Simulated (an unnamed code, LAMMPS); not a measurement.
## Mg2+ BF4- in dimethyl sulfoxide and 1,3-dioxolane at 400 K (73 atoms): a reference run and its variants

Density of this cell: 1.53 g/cm³. The cell holds 73 atoms: 11 C, 6 O, 30 H, 4 S, 4 B, 16 F and 2 Mg. Cell: a = 9.474 Å, b = 9.474 Å, c = 9.474 Å, α = 90.0°, β = 90.0°, γ = 90.0°. 4 dimethyl sulfoxide, 1 1,3-dioxolane, 2 Mg2+, 4 BF4- placed at random, at 1.53 g/cm³; overlaps pushed apart, then 10 ps at 550 K with stiff harmonic cages for PF6 and BF4 with UFF radii; divalent ions of Li, Roberts, Chakravorty and Merz (J. Chem. Theory Comput. 9, 2733 (2013)); MMFF94 bonds, angles, torsions, charges and radii (Halgren, J. Comput. Chem. 17, 490 (1996)) in harmonic and 12-6 forms; charges of ions scaled by 0.8. Snapshot after 30 ps at 400 K and fixed volume.

Geometry: as built.

Reference run: Kohn-Sham DFT, PBE+D4, PAW (set soft_2), plane waves (unnamed code), cutoff 420 eV, Γ point, fixed occupations.

```
r.m.s. force component                           : 0.9379 eV/Å
pressure                                         : 2.156 GPa
gap (highest filled to lowest empty level) : 4.328 eV
SCF cycles                                       : 10
time                                             : 7.1 s on 4 threads of Intel Xeon 6975P-C (Granite Rapids), shared host
```

Q: Estimate how much each variant changes the results, and its time and memory.
- k-mesh 2×2×2
- dispersion off
- cutoff 300 eV
- functional BLYP+D4
- functional HSE06+D4
- accuracy high
- own harder PAW set (1050 eV)
- cutoff 500 eV

Each row is set against the plane-wave reference (Kohn-Sham DFT, PBE+D4, PAW (set soft_2), plane waves; r.m.s. force component 0.938 eV/Å). Energies are set beside the reference only for runs with its functional, potentials and electron count. The program adds a Pulay correction for the finite basis to its stress, so pressure follows the cutoff otherwise than in a code without one. Times are for 4 threads of Intel Xeon 6975P-C (Granite Rapids), shared host. The reference's time includes grids, which some other runs skip.

```tsv
run	Δ force, r.m.s. (meV/Å)	share of r.m.s. force (%)	Δ energy (meV/atom)	Δ pressure (GPa)	Δ gap (eV)	cycles	time	host memory (GiB)
reference	-	-	-	-	-	10	7.1 s	0.97
k-mesh 2×2×2	6.33	0.675	-0.0613	9.0e-4	-0.116	10	36 s	3.9
dispersion off	8.73	0.930	-	0.805	0	10	5.7 s	0.97
cutoff 300 eV	81.9	8.73	212	0.437	-0.0106	10	4.5 s	0.73
functional BLYP+D4	140	14.9	-	0.289	0.0679	11	7.3 s	0.96
functional HSE06+D4	258	27.5	-	-2.70	1.67	17	75 s	1.8
accuracy high	0.015	0.0016	0	0	1.0e-4	13	8.3 s	1.0
own harder PAW set (1050 eV)	7.21	0.768	-	-0.0085	0.0015	13	34 s	3.4
cutoff 500 eV	3.28	0.350	-2.64	-0.0114	6.0e-4	10	9.2 s	1.2
```

Among the changes of functional, dispersion, potentials or spin set against this reference, functional HSE06+D4 moves the forces most, by 258 meV/Å r.m.s. (28 %). Among numerical settings the force difference runs from 0.015 meV/Å (accuracy high) to 82 meV/Å (cutoff 300 eV). The gap changes by +1.67 eV with HSE06 (besides, the parameters of the dispersion term change with the functional). 

[Logs are printed without paths, hosts, clocks, repeated set-up lines and the standing remarks that a program may print on its own settings, such as how far it seeks lower states.]

[Hosts, paths, dates, database ids (printed as entryN), source tags and the programs' standing remarks are cut or masked in the printed files.]

[The MMFF94 radii named for the starting cell were scaled by 0.96; in molecules described by MMFF94, hydrogen bound to N, O or S took a small fixed 12-6 site in their place.]
